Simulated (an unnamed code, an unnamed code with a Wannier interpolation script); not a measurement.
Rows from a G0W0 calculation on SnS (Pnma) (unnamed code; G0W0 on PBE, plane waves, PAW; 2×4×4 mesh, 727 empty bands, screening to 140 eV), in eV. Spin-orbit coupling is left out.

```csv
row,k,band,start,Σx,Σc at the solution,Vxc
A,Γ,c1,9.222,-8.233,-3.546,-11.727
B,"(-0.500, 0.000, -0.500)",v1,8.232,-16.101,0.279,-15.431
C,Γ,v2,7.482,-16.843,1.608,-14.760
D,Γ,c2,11.210,-6.848,-4.196,-11.002
E,Γ,v1,7.745,-16.796,1.296,-15.059
F,"(-0.500, 0.000, -0.500)",c1,9.745,-8.927,-3.553,-12.448
```

**Question.** Give the quasiparticle energies and the shift of each level.

The quasiparticle equation reads E = start + Σx + Σc(E) − Vxc.

```csv
row,E (eV),shift (eV)
A,9.170,−0.052
B,7.841,−0.391
C,7.008,−0.474
D,11.168,−0.042
E,7.304,−0.441
F,9.714,−0.032
```

Limits: not at the basis limit; no spin-orbit coupling; coarse k mesh.

The run (unnamed code, G0W0, PBE, SnS, 8 atoms, k-mesh 2×4×4, cutoff 420 eV, 727 empty bands, screening cutoff 140 eV, contour deformation) took 98 s on 1 × NVIDIA H100 80GB HBM3 (shared by up to 6 runs) with 3 threads of AMD EPYC 7R13 (Zen 3), shared host.

[Paths, hosts, dates, memory and timing lines, banners, echoed tables and standing remarks are left out of the program output.]

[Logs are printed without paths, hosts, clocks, repeated set-up lines and the standing remarks that a program may print on its own settings, such as how far it seeks lower states.]

[Runs of the session that timed out or met a known fault of the program may be left out.]

[Hosts, paths, dates, database ids (printed as entryN), source tags and the programs' standing remarks are cut or masked in the printed files.]
